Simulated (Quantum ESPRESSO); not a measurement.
# ZnO (zincite): band edges, effective masses and transport

Aim: where do the bands of ZnO (zincite) have their extrema, how heavy are electrons and holes, and what Seebeck coefficient follows?

Calculated with Quantum ESPRESSO 7.5; DFT PBEsol, scalar-relativistic, plane waves, GBRV ultrasoft pseudopotentials.

The experiments to compare with:

“Band structure of ZnO from resonant x-ray emission spectroscopy” (2008, arxiv:0805.4641) quotes from earlier work for ZnO, wurtzite (bulk crystal): band gap (fundamental direct gap at Gamma, experimental literature value) 3.4 eV [Rounded literature value quoted in passing for comparison with theory; sample, method and …].

## (1) Starting point

The structure is hexagonal, space group P6_3mc (No. 186). The conventional cell has a = 3.249 Å, b = 3.249 Å, c = 5.206 Å, α = 90.00°, β = 90.00°, γ = 120.00°. Nearest to Zn lie 4 O at 1.97 to 1.98 Å. Nearest to O lie 4 Zn at 1.97 to 1.98 Å. Farther neighbours and most contacts between anions are not listed.

Structure file:

```cif
data_structure
_symmetry_space_group_name_H-M 'P 1'
_symmetry_Int_Tables_number 1
_cell_length_a 3.2493
_cell_length_b 3.2493
_cell_length_c 5.2057
_cell_angle_alpha 90.000
_cell_angle_beta 90.000
_cell_angle_gamma 120.000
_cell_volume 47.60
loop_
_atom_site_label
_atom_site_type_symbol
_atom_site_fract_x
_atom_site_fract_y
_atom_site_fract_z
_atom_site_occupancy
Zn1 Zn 0.33333 0.66667 0.50000 1
Zn2 Zn 0.66667 0.33333 0.00000 1
O3 O 0.66667 0.33333 0.37901 1
O4 O 0.33333 0.66667 0.87901 1
```

## (2) A first look on a coarse mesh

A cheap first run: it tells metal from semiconductor and sets the mesh and the occupations of what follows.

probe.in reads:

```
 &control
    calculation='scf',
    prefix='x',
    outdir='./tmp',
    pseudo_dir='./pseudo',
    tprnfor=.true.,
    tstress=.true.,
    verbosity='high',
 /
 &system
    ibrav=0,
    nat=4,
    ntyp=2,
    ecutwfc=45.0,
    ecutrho=270.0,
    occupations='smearing',
    smearing='gaussian',
    degauss=0.01,
 /
 &electrons
    conv_thr=1.0d-07,
    mixing_beta=0.7,
    electron_maxstep=100,
 /
ATOMIC_SPECIES
 Zn     65.3800  Zn.upf
 O      15.9990  O.upf
CELL_PARAMETERS angstrom
     3.249308000    0.000000000    0.000000000
    -1.624654000    2.813983273    0.000000000
     0.000000000    0.000000000    5.205709000
ATOMIC_POSITIONS crystal
 Zn     0.333333333   0.666666667   0.500000000
 Zn     0.666666667   0.333333333   0.000000000
 O      0.666666667   0.333333333   0.379010000
 O      0.333333333   0.666666667   0.879010000
K_POINTS automatic
 6 6 4 0 0 0
```

The run is started by

```bash
$ OMP_NUM_THREADS=1 mpirun -n 4 pw.x -nk 4 -in probe.in > probe.out
```

What it wrote:

```text
Program PWSCF v.7.5

     This program is part of the open-source Quantum ESPRESSO suite
     for quantum simulation of materials; please cite
         "P. Giannozzi et al., J. Phys.:Condens. Matter 21 395502 (2009);
         "P. Giannozzi et al., J. Phys.:Condens. Matter 29 465901 (2017);
         "P. Giannozzi et al., J. Chem. Phys. 152 154105 (2020);
     in publications or presentations arising from this work. More details at

     Message from routine setup:
     using ibrav=0 with symmetry is DISCOURAGED, use correct ibrav instead

     G-vector sticks info
     --------------------
     sticks:   dense  smooth     PW     G-vecs:    dense   smooth      PW
     Sum         703     463    151                24045    13093    2297

     Using Slab Decomposition

     bravais-lattice index     =            0
     lattice parameter (alat)  =       6.1403  a.u.
     unit-cell volume          =     321.2099 (a.u.)^3
     number of atoms/cell      =            4
     number of atomic types    =            2
     number of electrons       =        52.00
     number of Kohn-Sham states=           31
     kinetic-energy cutoff     =      45.0000  Ry
     charge density cutoff     =     270.0000  Ry
     scf convergence threshold =      1.0E-07
     mixing beta               =       0.7000
     number of iterations used =            8  plain     mixing
     Exchange-correlation= SLA  PW   PSX  PSC
                           (   1   4  10   8   0   0   0)

     celldm(1)=   6.140302  celldm(2)=   0.000000  celldm(3)=   0.000000
     celldm(4)=   0.000000  celldm(5)=   0.000000  celldm(6)=   0.000000

     crystal axes: (cart. coord. in units of alat)
               a(1) = (   1.000000   0.000000   0.000000 )
               a(2) = (  -0.500000   0.866025   0.000000 )
               a(3) = (   0.000000   0.000000   1.602098 )

     reciprocal axes: (cart. coord. in units 2 pi/alat)
               b(1) = (  1.000000  0.577350 -0.000000 )
               b(2) = (  0.000000  1.154701  0.000000 )
               b(3) = (  0.000000 -0.000000  0.624182 )

     PseudoPot. # 1 for Zn read from file:
     ./pseudo/Zn.upf
     Pseudo is Ultrasoft, Zval = 20.0
     Using radial grid of  943 points,  6 beta functions with:
                l(1) =   0
                l(2) =   0
                l(3) =   1
                l(4) =   1
                l(5) =   2
                l(6) =   2
     Q(r) pseudized with  8 coefficients,  rinner =    1.100   1.100   1.100
                                                       1.100   1.100

     PseudoPot. # 2 for O  read from file:
     ./pseudo/O.upf
     Pseudo is Ultrasoft + core correction, Zval =  6.0
     Using radial grid of  737 points,  5 beta functions with:
                l(1) =   0
                l(2) =   0
                l(3) =   1
                l(4) =   1
                l(5) =   2
     Q(r) pseudized with  8 coefficients,  rinner =    0.900   0.900   0.900
                                                       0.900   0.900

     atomic species   valence    mass     pseudopotential
     Zn               20.00    65.38000     Zn( 1.00)
     O                 6.00    15.99900     O ( 1.00)

     12 Sym. Ops. (no inversion) found ( 6 have fractional translation)

                                    s                        frac. trans.

      isym =  1     identity

 cryst.   s( 1) = (     1          0          0      )
                  (     0          1          0      )
                  (     0          0          1      )

 cart.    s( 1) = (  1.0000000  0.0000000  0.0000000 )
                  (  0.0000000  1.0000000  0.0000000 )
                  (  0.0000000  0.0000000  1.0000000 )

      isym =  2     180 deg rotation - cart. axis [0,0,1]

 cryst.   s( 2) = (    -1          0          0      )    f =(  0.0000000 )
                  (     0         -1          0      )       (  0.0000000 )
                  (     0          0          1      )       (  0.5000000 )

 cart.    s( 2) = ( -1.0000000  0.0000000  0.0000000 )    f =(  0.0000000 )
                  (  0.0000000 -1.0000000  0.0000000 )       (  0.0000000 )
                  (  0.0000000  0.0000000  1.0000000 )       (  0.8010489 )

      isym =  3      60 deg rotation - cryst. axis [0,0,1]

 cryst.   s( 3) = (     1          1          0      )    f =(  0.0000000 )
                  (    -1          0          0      )       (  0.0000000 )
                  (     0          0          1      )       (  0.5000000 )

 cart.    s( 3) = (  0.5000000 -0.8660254  0.0000000 )    f =(  0.0000000 )
                  (  0.8660254  0.5000000  0.0000000 )       (  0.0000000 )
                  (  0.0000000  0.0000000  1.0000000 )       (  0.8010489 )

      isym =  4      60 deg rotation - cryst. axis [0,0,-1]

 cryst.   s( 4) = (     0         -1          0      )    f =(  0.0000000 )
                  (     1          1          0      )       ( -0.0000000 )
                  (     0          0          1      )       (  0.5000000 )

 cart.    s( 4) = (  0.5000000  0.8660254  0.0000000 )    f =(  0.0000000 )
                  ( -0.8660254  0.5000000  0.0000000 )       ( -0.0000000 )
                  (  0.0000000  0.0000000  1.0000000 )       (  0.8010489 )

      isym =  5     120 deg rotation - cryst. axis [0,0,1]

 cryst.   s( 5) = (     0          1          0      )
                  (    -1         -1          0      )
                  (     0          0          1      )

 cart.    s( 5) = ( -0.5000000 -0.8660254  0.0000000 )
                  (  0.8660254 -0.5000000  0.0000000 )
                  (  0.0000000  0.0000000  1.0000000 )

      isym =  6     120 deg rotation - cryst. axis [0,0,-1]

 cryst.   s( 6) = (    -1         -1          0      )
                  (     1          0          0      )
                  (     0          0          1      )

 cart.    s( 6) = ( -0.5000000  0.8660254  0.0000000 )
                  ( -0.8660254 -0.5000000  0.0000000 )
                  (  0.0000000  0.0000000  1.0000000 )

      isym =  7     inv. 180 deg rotation - cart. axis [0,1,0]

 cryst.   s( 7) = (     1          0          0      )    f =(  0.0000000 )
                  (    -1         -1          0      )       (  0.0000000 )
                  (     0          0          1      )       (  0.5000000 )

 cart.    s( 7) = (  1.0000000  0.0000000  0.0000000 )    f =(  0.0000000 )
                  (  0.0000000 -1.0000000  0.0000000 )       (  0.0000000 )
                  (  0.0000000  0.0000000  1.0000000 )       (  0.8010489 )

      isym =  8     inv. 180 deg rotation - cart. axis [1,0,0]

[...]
-114.4349-114.4349 -68.7930 -68.7930 -68.7908 -68.7908 -68.7902 -68.7902
[...]
occupation numbers
[...]
k = 0.1667 0.4811 0.0000 (  1646 PWs)   bands (ev):

  -114.4349-114.4348 -68.7933 -68.7923 -68.7917 -68.7914 -68.7910 -68.7903
[...]
occupation numbers
[...]
k = 0.1667 0.4811 0.1560 (  1629 PWs)   bands (ev):

  -114.4348-114.4348 -68.7933 -68.7926 -68.7915 -68.7912 -68.7908 -68.7903
[...]
occupation numbers
[...]
k = 0.1667 0.4811-0.3121 (  1626 PWs)   bands (ev):

  -114.4348-114.4348 -68.7931 -68.7931 -68.7912 -68.7912 -68.7905 -68.7905
[...]
7.3765   7.3765  14.8334  14.8334  17.1979  17.1979  18.8211

     occupation numbers
[...]
1.0000   1.0000   0.0000   0.0000   0.0000   0.0000   0.0000

          k = 0.3333 0.5774 0.0000 (  1632 PWs)   bands (ev):

  -114.4348-114.4348 -68.7928 -68.7928 -68.7915 -68.7913 -68.7913 -68.7906
[...]
6.7199   6.9282  16.2025  16.2877  16.2877  16.6736  19.3877

     occupation numbers
[...]
1.0000   1.0000   0.0000   0.0000   0.0000   0.0000   0.0000

          k = 0.3333 0.5774 0.1560 (  1638 PWs)   bands (ev):

  -114.4348-114.4348 -68.7930 -68.7930 -68.7914 -68.7911 -68.7911 -68.7908
[...]
7.0761   7.0761  16.3304  16.3775  16.3775  16.6449  18.3256

     occupation numbers
     1.0000   1.0000   1.0000   1.0000   1.0000   1.0000   1.0000   1.0000
     1.0000   1.0000   1.0000   1.0000   1.0000   1.0000   1.0000   1.0000
     1.0000   1.0000   1.0000   1.0000   1.0000   1.0000   1.0000   1.0000
     1.0000   1.0000   0.0000   0.0000   0.0000   0.0000   0.0000

          k = 0.3333 0.5774-0.3121 (  1620 PWs)   bands (ev):

  -114.4348-114.4348 -68.7930 -68.7930 -68.7911 -68.7911 -68.7909 -68.7909
    -8.4378  -8.4378   2.8766   2.8766   3.1329   3.1329   3.6856   3.6856
     4.1207   4.1207   4.6501   4.6501   4.9341   4.9341   5.9452   5.9452
     7.4175   7.4175  16.5341  16.5341  16.5984  16.5984  17.4000

     occupation numbers
     1.0000   1.0000   1.0000   1.0000   1.0000   1.0000   1.0000   1.0000
     1.0000   1.0000   1.0000   1.0000   1.0000   1.0000   1.0000   1.0000
     1.0000   1.0000   1.0000   1.0000   1.0000   1.0000   1.0000   1.0000
     1.0000   1.0000   0.0000   0.0000   0.0000   0.0000   0.0000

     the Fermi energy is     9.0251 ev

!    total energy              =    -987.07297324 Ry
     estimated scf accuracy    <          2.4E-09 Ry
     smearing contrib. (-TS)   =      -0.00000011 Ry
     internal energy E=F+TS    =    -987.07297314 Ry

     The total energy is F=E-TS. E is the sum of the following terms:
     one-electron contribution =    -805.60838242 Ry
     hartree contribution      =     424.02467036 Ry
     xc contribution           =     -98.06312637 Ry
     ewald contribution        =    -507.42613470 Ry

     convergence has been achieved in   8 iterations

     Forces acting on atoms (cartesian axes, Ry/au):

     atom    1 type  1   force =     0.00000000   -0.00000000   -0.00251483
     atom    2 type  1   force =    -0.00000000    0.00000000   -0.00251483
     atom    3 type  2   force =     0.00000000    0.00000000    0.00251483
     atom    4 type  2   force =     0.00000000    0.00000000    0.00251483
     The non-local contrib.  to forces
     atom    1 type  1   force =     0.00000000    0.00000000   -0.04787909
     atom    2 type  1   force =     0.00000000   -0.00000000   -0.04787909
     atom    3 type  2   force =     0.00000000    0.00000000   -0.01123205
     atom    4 type  2   force =     0.00000000   -0.00000000   -0.01123205
     The ionic contribution  to forces
     atom    1 type  1   force =     0.00000006   -0.00000003   -0.16216408
     atom    2 type  1   force =    -0.00000006    0.00000003   -0.16216408
     atom    3 type  2   force =    -0.00000005    0.00000003    0.16216408
     atom    4 type  2   force =     0.00000005   -0.00000003    0.16216408
     The local contribution  to forces
     atom    1 type  1   force =     0.00000097   -0.00000056    0.20754070
     atom    2 type  1   force =    -0.00000292    0.00000168    0.20754064
     atom    3 type  2   force =    -0.00000015    0.00000009   -0.14844495
     atom    4 type  2   force =     0.00000005   -0.00000003   -0.14844504
     The core correction contribution to forces
[...]
The Hubbard contrib.    to forces
     atom    1 type  1   force =     0.00000000    0.00000000    0.00000000
     atom    2 type  1   force =     0.00000000    0.00000000    0.00000000
     atom    3 type  2   force =     0.00000000    0.00000000    0.00000000
     atom    4 type  2   force =     0.00000000    0.00000000    0.00000000
     The SCF correction term to forces
     atom    1 type  1   force =    -0.00000000    0.00000000   -0.00001655
     atom    2 type  1   force =     0.00000000   -0.00000000   -0.00001655
     atom    3 type  2   force =     0.00000000   -0.00000000    0.00000124
     atom    4 type  2   force =    -0.00000000    0.00000000    0.00000124

     Total force =     0.005030     Total SCF correction =     0.000023

     Computing stress (Cartesian axis) and pressure

          total   stress  (Ry/bohr**3)                   (kbar)     P=      -13.28
  -0.00012738   0.00000000   0.00000000          -18.74        0.00        0.00
   0.00000000  -0.00012738   0.00000000            0.00      -18.74        0.00
  -0.00000000  -0.00000000  -0.00001598           -0.00       -0.00       -2.35

     kinetic stress (kbar)  33623.68     -0.00      0.00
                                0.00  33623.68      0.00
                                0.00      0.00  33652.69

     local   stress (kbar)  -2915.79     -0.00      0.00
                               -0.00  -2915.79     -0.00
                                0.00     -0.00  -8965.55

     nonloc. stress (kbar)  -1687.14      0.00      0.00
                                0.00  -1687.14     -0.00
                                0.00     -0.00  -1692.46

     hartree stress (kbar)  63813.32     -0.00     -0.00
                               -0.00  63813.32     -0.00
                               -0.00     -0.00  66564.72

     exc-cor stress (kbar) -14046.33      0.00      0.00
                                0.00 -14046.33     -0.00
                                0.00     -0.00 -14045.94

     corecor stress (kbar)   -247.28     -0.00     -0.00
                               -0.00   -247.28      0.00
                               -0.00      0.00   -247.33

     ewald   stress (kbar) -78559.21      0.00     -0.00
                                0.00 -78559.21      0.00
                               -0.00      0.00 -75268.47

     hubbard stress (kbar)      0.00      0.00      0.00
                                0.00      0.00      0.00
                                0.00      0.00      0.00

     DFT-D   stress (kbar)      0.00      0.00      0.00
[...]
XDM     stress (kbar)      0.00      0.00      0.00
[...]
dft-nl  stress (kbar)      0.00      0.00      0.00
                                0.00      0.00      0.00
                                0.00      0.00      0.00

     TS-vdW  stress (kbar)      0.00      0.00      0.00
                                0.00      0.00      0.00
                                0.00      0.00      0.00

     MDB     stress (kbar)      0.00      0.00      0.00
                                0.00      0.00      0.00
                                0.00      0.00      0.00

     3D-RISM stress (kbar)      0.00      0.00      0.00
                                0.00      0.00      0.00
                                0.00      0.00      0.00

     Writing all to output data dir ./tmp/x.save/ :
     XML data file, charge density, pseudopotentials, collected wavefunctions

   JOB DONE.
```

Run time: 5.5 s. Hardware: 4 MPI ranks of Arm Neoverse V2, shared host; peak memory 0.08 GiB.

A gap read on the k-mesh alone can miss the band edges.

This step gave:

* free energy: -13429.8120 eV
* energy per atom: -3357.4530 eV
* volume per atom: 11.90 Å³
* pressure: -1.328 GPa
* gap on the ground-state mesh: 0.7177 eV

Force by atom:

| atom | x (eV/Å) | y (eV/Å) | z (eV/Å) | size |
| --- | --- | --- | --- | --- |
| Zn1 | 0.0000 | 0.0000 | -0.0647 | 0.0647 |
| Zn2 | 0.0000 | 0.0000 | -0.0647 | 0.0647 |
| O3 | 0.0000 | 0.0000 | 0.0647 | 0.0647 |
| O4 | 0.0000 | 0.0000 | 0.0647 | 0.0647 |

The cell starts stretched (-1.3 GPa), and the mesh shows a gap of 0.72 eV.

[end of part 1 of 6]

[Launcher and loader lines and one remark on files are left out of these logs.]

[Logs are printed without paths, hosts, clocks, repeated set-up lines and the standing remarks that a program may print on its own settings, such as how far it seeks lower states.]

[Hosts, paths, dates, database ids (printed as entryN), source tags and the programs' standing remarks are cut or masked in the printed files.]
